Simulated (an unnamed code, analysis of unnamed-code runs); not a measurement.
# Li_Mg (−1) in a 54-atom cell of MgO (Fm-3m)

How does the lattice of MgO (Fm-3m) respond to Li_Mg at charge −1, and which states lie at the filling edge? The model is a cell of 54 host atoms with 1 Mg taken out and 1 Li put in.

Calculated with the unnamed code; plane-wave PAW DFT, PBEsol; relaxation and single points of a defect supercell at fixed charge in a uniform background.

### Step 1. The structure

The cell holds 54 atoms: 26 Mg, 27 O and 1 Li. Its edges and angles: a = 8.941 Å, b = 8.941 Å, c = 8.941 Å, α = 60.0°, β = 60.0°, γ = 60.0°. It derives from MgO (space group Fm-3m). Nearest the centre at fractional (0.667, 0.667, 0.333): Li51 at 0.00 Å, O28 at 2.11 Å, O34 at 2.11 Å, O32 at 2.11 Å, O44 at 2.11 Å, O46 at 2.11 Å, O50 at 2.11 Å, Mg45 at 2.98 Å. The cell carries charge −1.

Screening for the image-charge correction: ε∞ = 3.24, ε0 = 10.37, from a response run on this crystal (DFPT, PBEsol) at that run's own cell.

The cell's shortest repeat is 8.9 Å.

### Step 2. Relaxation, PBEsol

Random displacements of about 0.05 Å break the site symmetry at the start, so that the relaxation can reach a distorted minimum if there is one. Forces are taken at the zone centre alone. The cell holds 1 electron more than the neutral one, with a uniform background that keeps it neutral on the whole.

The input, qm1.relax_smeared/input.yaml:

```yaml
crystal:
  lattice:
    - [0.0, 6.32229854, 6.32229854]
    - [6.32229854, 0.0, 6.32229854]
    - [6.32229854, 6.32229854, 0.0]
  atoms:
    - { symbol: Mg, position: [0.0, 0.0, 0.0] }
    - { symbol: O, position: [0.16666667, 0.16666667, 0.16666667] }
    - { symbol: Mg, position: [0.0, 0.0, 0.33333333] }
    - { symbol: O, position: [0.16666667, 0.16666667, 0.5] }
    - { symbol: Mg, position: [0.0, 0.0, 0.66666667] }
    - { symbol: O, position: [0.16666667, 0.16666667, 0.83333333] }
    - { symbol: Mg, position: [0.0, 0.33333333, 0.0] }
    - { symbol: O, position: [0.16666667, 0.5, 0.16666667] }
    - { symbol: Mg, position: [0.0, 0.33333333, 0.33333333] }
    - { symbol: O, position: [0.16666667, 0.5, 0.5] }
    - { symbol: Mg, position: [0.0, 0.33333333, 0.66666667] }
    - { symbol: O, position: [0.16666667, 0.5, 0.83333333] }
    - { symbol: Mg, position: [0.0, 0.66666667, 0.0] }
    - { symbol: O, position: [0.16666667, 0.83333333, 0.16666667] }
    - { symbol: Mg, position: [0.0, 0.66666667, 0.33333333] }
    - { symbol: O, position: [0.16666667, 0.83333333, 0.5] }
    - { symbol: Mg, position: [0.0, 0.66666667, 0.66666667] }
    - { symbol: O, position: [0.16666667, 0.83333333, 0.83333333] }
    - { symbol: Mg, position: [0.33333333, 0.0, 0.0] }
    - { symbol: O, position: [0.5, 0.16666667, 0.16666667] }
    - { symbol: Mg, position: [0.33333333, 0.0, 0.33333333] }
    - { symbol: O, position: [0.5, 0.16666667, 0.5] }
    - { symbol: Mg, position: [0.33333333, 0.0, 0.66666667] }
    - { symbol: O, position: [0.5, 0.16666667, 0.83333333] }
    - { symbol: Mg, position: [0.33333333, 0.33333333, 0.0] }
    - { symbol: O, position: [0.5, 0.5, 0.16666667] }
    - { symbol: Mg, position: [0.33333333, 0.33333333, 0.33333333] }
    - { symbol: O, position: [0.5, 0.5, 0.5] }
    - { symbol: Mg, position: [0.33333333, 0.33333333, 0.66666667] }
    - { symbol: O, position: [0.5, 0.5, 0.83333333] }
    - { symbol: Mg, position: [0.33333333, 0.66666667, 0.0] }
    - { symbol: O, position: [0.5, 0.83333333, 0.16666667] }
    - { symbol: Mg, position: [0.33333333, 0.66666667, 0.33333333] }
    - { symbol: O, position: [0.5, 0.83333333, 0.5] }
    - { symbol: Mg, position: [0.33333333, 0.66666667, 0.66666667] }
    - { symbol: O, position: [0.5, 0.83333333, 0.83333333] }
    - { symbol: Mg, position: [0.66666667, 0.0, 0.0] }
    - { symbol: O, position: [0.83333333, 0.16666667, 0.16666667] }
    - { symbol: Mg, position: [0.66666667, 0.0, 0.33333333] }
    - { symbol: O, position: [0.83333333, 0.16666667, 0.5] }
    - { symbol: Mg, position: [0.66666667, 0.0, 0.66666667] }
    - { symbol: O, position: [0.83333333, 0.16666667, 0.83333333] }
    - { symbol: Mg, position: [0.66666667, 0.33333333, 0.0] }
    - { symbol: O, position: [0.83333333, 0.5, 0.16666667] }
    - { symbol: Mg, position: [0.66666667, 0.33333333, 0.33333333] }
    - { symbol: O, position: [0.83333333, 0.5, 0.5] }
    - { symbol: Mg, position: [0.66666667, 0.33333333, 0.66666667] }
    - { symbol: O, position: [0.83333333, 0.5, 0.83333333] }
    - { symbol: Mg, position: [0.66666667, 0.66666667, 0.0] }
    - { symbol: O, position: [0.83333333, 0.83333333, 0.16666667] }
    - { symbol: Li, position: [0.66666667, 0.66666667, 0.33333333] }
    - { symbol: O, position: [0.83333333, 0.83333333, 0.5] }
    - { symbol: Mg, position: [0.66666667, 0.66666667, 0.66666667] }
    - { symbol: O, position: [0.83333333, 0.83333333, 0.83333333] }
  host:
    repeats: [3, 3, 3]
    atoms:
      - { symbol: Mg, position: [0.0, 0.0, 0.0] }
      - { symbol: O, position: [0.5, 0.5, 0.5] }
total_charge: -1
basis:
  ecutwfc: 420
  xc_grid: 2
hamiltonian:
  xc: pbesol
  pseudopotentials: { kind: paw, paw: { folder: soft_1 }, xc_functional: pbe }
kpoints:
  mp_grid: { grid: [1, 1, 1] }
scf:
  occupations: { method: fermi_dirac, width: 0.01 }
  max_iter: 100
output:
  forces: true
  charged_corrections:
    epsilon: 3.24
    static_epsilon: 10.37
    defect_position: [0.666667, 0.666667, 0.333333]
relax:
  f_tol: 0.01
  max_steps: 80
  random_displacement: { amplitude: 0.05, seed: 3691 }
checkpoint:
  write: "../qm1.relax_smeared.run"
  compress: false
  write_wavefunctions: true
  write_every: 100000
```

Launch:

```
dft run input.yaml --threads 4 --pin off --max-ram 7536MiB --backend cpu --events-out ev --progress --plain --runs-dir out
```

Numbers of over 12 decimals in the logs are rounded to 6 here.

The log of the run:

```text
[... repeated set-up lines and file paths are left out, and long positions are rounded to six places ...]
Engine: dft, aarch64-unknown-linux-gnu
Pseudopotentials: kind: paw
Pseudopotential: Mg, paw, valence charge 10, recommended cutoff 420 eV (normal), soft_1/Mg.paw
Pseudopotential: O, paw, valence charge 6, recommended cutoff 420 eV (normal), soft_1/O.paw
Pseudopotential: Li, paw, valence charge 3, recommended cutoff 420 eV (normal), soft_1/Li.paw
Functional definition: PBEsol
  exchange = pbesol_x
  correlation = pbesol_c
Crystal: 54 atoms, lattice volume = 505.423 Å³
Basis set: ecut = 420 eV, 9841 PW (Γ), exchange–correlation on 120×120×120 points (8 copies of the dense FFT grid, shifted against one another)
Bands: 267, of which v1, the nominal top of the filled ones, is band 213 counted from 1 (212 counted from 0)
Symmetry: 1 space group operations
k-points: 1
Non-local potential: Mg, projectors of the file, l = 0: 3, l = 1: 2, l = 2: 1
Non-local potential: O, projectors of the file, l = 0: 2, l = 1: 2, l = 2: 1
Non-local potential: Li, projectors of the file, l = 0: 3, l = 1: 2, l = 2: 1
PAW form: soft (Blöchl's): semilocal exchange-correlation on the pseudo side does not see the compensation charge
PAW frozen core: Mg, regenerated for the run's functional, and the local potential with it (the file was generated under x = pbe(κ = 0.804, μ = 0.219515), c = pbe(β = 0.066725))
PAW frozen core: O, regenerated for the run's functional, and the local potential with it (the file was generated under x = pbe(κ = 0.804, μ = 0.219515), c = pbe(β = 0.066725))
PAW one-centre angular grid: Mg, 110 points (default); XC on 64 Gauss nodes
PAW one-centre angular grid: O, 110 points (default); XC on 64 Gauss nodes
PAW one-centre angular grid: Li, 110 points (default); XC on 64 Gauss nodes
Initial density: superposition of atomic densities (chi_scale 0.1, normalization cell, long waves kept (reshape's long-wave potential 0.17 eV rms))
Initial wavefunctions: pseudopotential atomic-orbital guess
Functional: x = pbesol(κ = 0.804, μ = 0.123457), c = pbesol(β = 0.046)
SCF iter   1: F=—  HF=-65124.241265 eV  |F-HF|=—  |Δ(HF+E_count)|=         —  Δρ=6.69e-2  dr2=1.15e1  ethr=3.10e-3  ⟨swp⟩=6.0  Hψ=1118  notcnv=0
preconditioner: auto → Resta (q_TF=auto, 2.652 Å⁻¹)  ε∞=3.5  [insulator: Δε(μ)=4.085 eV  Ē_g=15.506 eV  σ=0.010 eV  W_gap=1.00  n_scr=168 (ndim 8)  ℏωp=24.3 eV  f_vac=0.000  D(μ)=0.00/eV (n_scr^D=0)  ε∞_Penn≈3.5]
SCF iter   2: F=—  HF=-65124.025400 eV  |F-HF|=—  |Δ(HF+E_count)|=   2.16e-1  Δρ=3.35e-2  dr2=3.50e0  ethr=2.70e-3  ⟨swp⟩=3.0  Hψ=443  notcnv=0  defer=45
SCF iter   3: F=—  HF=-65124.838018 eV  |F-HF|=—  |Δ(HF+E_count)|=   8.13e-1  Δρ=6.52e-3  dr2=1.63e-1  ethr=8.22e-4  ⟨swp⟩=2.0  Hψ=400  notcnv=0  defer=45
SCF iter   4: F=—  HF=-65124.878205 eV  |F-HF|=—  |Δ(HF+E_count)|=   4.02e-2  Δρ=1.05e-3  dr2=4.07e-3  ethr=3.82e-5  ⟨swp⟩=2.0  Hψ=502  notcnv=0  defer=45
SCF iter   5: F=—  HF=-65124.880721 eV  |F-HF|=—  |Δ(HF+E_count)|=   2.52e-3  Δρ=2.95e-4  dr2=3.06e-4  ethr=9.55e-7  ⟨swp⟩=2.0  Hψ=315  notcnv=0  defer=45
SCF iter   6: F=—  HF=-65124.879763 eV  |F-HF|=—  |Δ(HF+E_count)|=   9.57e-4  Δρ=6.35e-5  dr2=2.62e-5  ethr=7.19e-8  ⟨swp⟩=2.0  Hψ=405  notcnv=0  defer=45
SCF iter   7: F=—  HF=-65124.879761 eV  |F-HF|=—  |Δ(HF+E_count)|=   1.79e-6  Δρ=2.10e-5  dr2=2.55e-6  ethr=5.87e-10  ⟨swp⟩=4.0  Hψ=901  notcnv=0
SCF iter   8: F=-65124.879761 eV  HF=-65124.879761 eV  |F-HF|=1.52e-7  |Δ(HF+E_count)|=   7.68e-7  Δρ=6.74e-6  dr2=2.30e-7  ethr=5.87e-10  ⟨swp⟩=4.0  Hψ=845  notcnv=0
SCF 1 converged in 8 iterations: F = -65124.879761 eV  dr2 = 2.30e-7
  greatest PAW one-centre occupation: 1.000 electrons in one spin orbital (limit 2), on the Mg atom at site 8 (counted from 0), in its partial waves of l = 0
relax step   1: F+E_penalty+E_count = -65124.87976056 eV  Δ(F+E_penalty+E_count) = +0.000e0 eV  max|allowed force component| = 1.458e0 eV/Å  Δτ_max = 0.0000 Å  (8 SCF iters, dr2 threshold 2.50e-6 eV, accepted)
[... the SCF cycles and remarks between the steps are left out from here to the last step ...]
relax step   2: F+E_penalty+E_count = -65125.56197131 eV  Δ(F+E_penalty+E_count) = -6.822e-1 eV  max|allowed force component| = 6.543e-1 eV/Å  Δτ_max = 0.0480 Å  (6 SCF iters, dr2 threshold 1.00e-4 eV, accepted)
relax step   3: F+E_penalty+E_count = -65125.86373526 eV  Δ(F+E_penalty+E_count) = -3.018e-1 eV  max|allowed force component| = 3.293e-2 eV/Å  Δτ_max = 0.0564 Å  (5 SCF iters, dr2 threshold 2.68e-5 eV, accepted)
SCF iter   1: F=—  HF=-65125.865922 eV  |F-HF|=—  |Δ(HF+E_count)|=         —  Δρ=3.80e-4  dr2=4.72e-4  ethr=1.36e-6  ⟨swp⟩=5.0  Hψ=561  notcnv=0  defer=45
SCF iter   2: F=—  HF=-65125.865850 eV  |F-HF|=—  |Δ(HF+E_count)|=   7.23e-5  Δρ=2.06e-4  dr2=1.44e-4  ethr=1.11e-7  ⟨swp⟩=2.0  Hψ=309  notcnv=0  defer=45
SCF iter   3: F=—  HF=-65125.865850 eV  |F-HF|=—  |Δ(HF+E_count)|=   5.59e-8  Δρ=7.64e-5  dr2=2.21e-5  ethr=3.39e-8  ⟨swp⟩=2.0  Hψ=409  notcnv=0  defer=45
SCF iter   4: F=—  HF=-65125.864701 eV  |F-HF|=—  |Δ(HF+E_count)|=   1.15e-3  Δρ=1.38e-5  dr2=6.12e-7  ethr=5.18e-9  ⟨swp⟩=2.0  Hψ=330  notcnv=0  defer=45
SCF iter   5: F=-65125.864701 eV  HF=-65125.864701 eV  |F-HF|=1.47e-8  |Δ(HF+E_count)|=   1.84e-7  Δρ=3.24e-6  dr2=3.83e-8  ethr=2.35e-11  ⟨swp⟩=4.0  Hψ=907  notcnv=0
SCF 4 converged in 5 iterations: F = -65125.864701 eV  dr2 = 3.83e-8
relax step   4: F+E_penalty+E_count = -65125.86470094 eV  Δ(F+E_penalty+E_count) = -9.657e-4 eV  max|allowed force component| = 1.176e-3 eV/Å  Δτ_max = 0.0052 Å  (5 SCF iters, accepted)
NSCF: frozen V_eff on 1 k-points
the band table was solved once a step of the walk had ended and its energy, with any forces and stress, was formed, with the checks that follow a solve (1055 applications of the Hamiltonian). They found nothing against the state; [...]
SCF converged after 5 iterations
Free energy (F): -65125.864701 eV
Harris-Foulkes:  -65125.864701 eV  (|F-HF|=1.47e-8)
Internal energy: -65125.864701 eV  (E = F + TS)
E sigma→0 (E₀):  -65125.864701 eV
Fermi energy:    10.133352 eV
--- Per-component energies (eV) ---
  E_band       = -7766.931102
  E_kinetic    = 6516.395789
  E_local      = -44949.511734  (includes V_loc(G=0)·N_el)
  E_nonlocal   = 6475.783848
  E_hartree    = 14946.051327
  E_xc         = -2672.086571
  E_vxc        = -3441.860240  (∫ρ·V_xc dr)
  E_paw        = -11786.663860  (= ΣΔE_a)
  E_vpaw       = -2259.859989  (= ΣTr[D̂ρ^β])
  E_aug_tail   = 0.020202  (compensation charges beyond the density's cutoff)
  E_ewald      = -33658.336897
  E_core_change = 2.483194  (= ΣΔE_core)
  E_smearing   = -0.000000  (= −TS)
  E_closure    = -0.000000  (closes the sum)
  E_deformation_potential = -18.085461  (in the stress; not in F)
  Σ components = -65125.864701   (vs F -65125.864701, Δ=0.00e0)
--- Forces (eV/Å), atoms counted from 1 ---
  atom   1  Mg    -0.00006999     0.00043444     0.00004153
  atom   2  O      0.00000575     0.00026973     0.00021037
  [... 25 atoms left out ...]
  atom  28  O     -0.00039344     0.00036020     0.00017723
  [... 3 atoms left out ...]
  atom  32  O      0.00018257     0.00056801    -0.00007340
  [... 1 atom left out ...]
  atom  34  O     -0.00028934     0.00019810     0.00007506
  atom  35  Mg    -0.00008289    -0.00014384     0.00034342
  [... 8 atoms left out ...]
  atom  44  O      0.00117544     0.00035685    -0.00000086
  [... 1 atom left out ...]
  atom  46  O     -0.00019993    -0.00059299     0.00040228
  atom  47  Mg    -0.00009280    -0.00034676     0.00000029
  [... 2 atoms left out ...]
  atom  50  O     -0.00010333     0.00036813    -0.00062886
  atom  51  Li    -0.00065233    -0.00035670    -0.00031426
  [... 1 atom left out ...]
  atom  53  Mg    -0.00064792    -0.00029601     0.00015166
  [... 1 atom left out ...]
  max |Σ_I F_I| component: 1.01e-5 eV/Å
--- Charged-cell corrections in eV (Makov–Payne, q = -1.000 e, ε = 10.370) ---
  F (periodic)     = -65125.864701  (uncorrected; the corrections below are reported, never added to it)
  E_corr1          = +0.251747  (monopole, q²α_M/2εL)
  F Makov-Payne    = -65125.612954  (F + E_corr1; no measured alignment; for a localised charge, not one spread in a band: unchecked)
  no potential alignment in this run, which stands beside a crystal: run the host's input off dft write-host-input, and read the two finished runs by dft place-levels (neither reads a slab, a wire or a sheet, whose cell leaves a vacuum)
--- Band table (eV) ---
  k-point 0: bands = ["-64.3167", "-64.3165", "-64.3138", "-64.3138", [... 259 left out ...] "19.9847", "19.9848", "20.0665", "20.0722"]
--- Relaxed structure (4 steps of the walk, 4 accepted, 0 SCFs on fresh bases) ---
  F+E_penalty+E_count = -65125.86470094 eV   max|allowed force component| = 1.176e-3 eV/Å
  atoms:
    - { symbol: Mg, position: [-0.000179, -0.000427, 0.000723] }
    - { symbol: O, position: [0.166897, 0.166641, 0.167252] }
    [... 25 atoms left out ...]
    - { symbol: O, position: [0.495996, 0.495753, 0.504553] }
    [... 3 atoms left out ...]
    - { symbol: O, position: [0.496001, 0.837540, 0.162754] }
    [... 1 atom left out ...]
    - { symbol: O, position: [0.495996, 0.837543, 0.504549] }
    - { symbol: Mg, position: [0.337727, 0.666636, 0.662829] }
    [... 8 atoms left out ...]
    - { symbol: O, position: [0.837805, 0.495736, 0.162742] }
    [... 1 atom left out ...]
    - { symbol: O, position: [0.837790, 0.495747, 0.504555] }
    - { symbol: Mg, position: [0.666900, 0.337473, 0.662824] }
    [... 2 atoms left out ...]
    - { symbol: O, position: [0.837792, 0.837545, 0.162756] }
    - { symbol: Li, position: [0.666889, 0.666666, 0.333679] }
    [... 1 atom left out ...]
    - { symbol: Mg, position: [0.666892, 0.666646, 0.662829] }
    [... 1 atom left out ...]
```

Run time: 13 s. Hardware: 4 threads of Arm Neoverse V1, shared host; peak memory 0.75 GiB.

Relaxation path:

```
step  energy less that of the first step (eV)  largest force component (eV/Å)
   1                                   0.0000                          1.4582
   2                                  -0.6822                          0.6543
   3                                  -0.9840                          0.0329
   4                                  -0.9849                          0.0012
```

The atoms that moved most (Å, from the sites as typed, ahead of the random displacement, the mean shift of all atoms taken out):

```
atom      dx      dy      dz  length
 O44  -0.054   0.000   0.000   0.054
 O50   0.000   0.000   0.054   0.054
 O32   0.000  -0.053   0.000   0.053
 O34   0.053   0.000   0.000   0.053
 O46   0.000   0.053   0.000   0.053
 O28   0.000   0.000  -0.053   0.053
Mg37   0.000   0.026  -0.026   0.037
Mg45   0.026   0.000   0.026   0.037
```

The largest force component ends at 0.0012 eV/Å, within the tolerance of 0.01 eV/Å. The energy fell by 0.98 eV, counted from the randomly displaced start.

Neighbours of Li51 at the end:

```
atom  distance (Å)
 O34         2.161
 O46         2.161
 O50         2.161
 O28         2.161
 O32         2.161
 O44         2.161
Mg53         2.943
Mg39         2.943
Mg15         2.943
Mg35         2.943
Mg21         2.943
Mg37         2.943
Mg47         2.943
 Mg9         2.943
Mg33         2.943
Mg13         2.943
```

[end of part 1 of 2]

[Logs are printed without paths, hosts, clocks, repeated set-up lines and the standing remarks that a program may print on its own settings, such as how far it seeks lower states.]

[Hosts, paths, dates, database ids (printed as entryN), source tags and the programs' standing remarks are cut or masked in the printed files.]

[A defect's name tells the site on which it was built; relaxed atoms can leave that site.]

[For some hosts the program warned that the k-mesh of the response run may be too coarse for force constants and the static dielectric constant; such warnings are not shown here.]
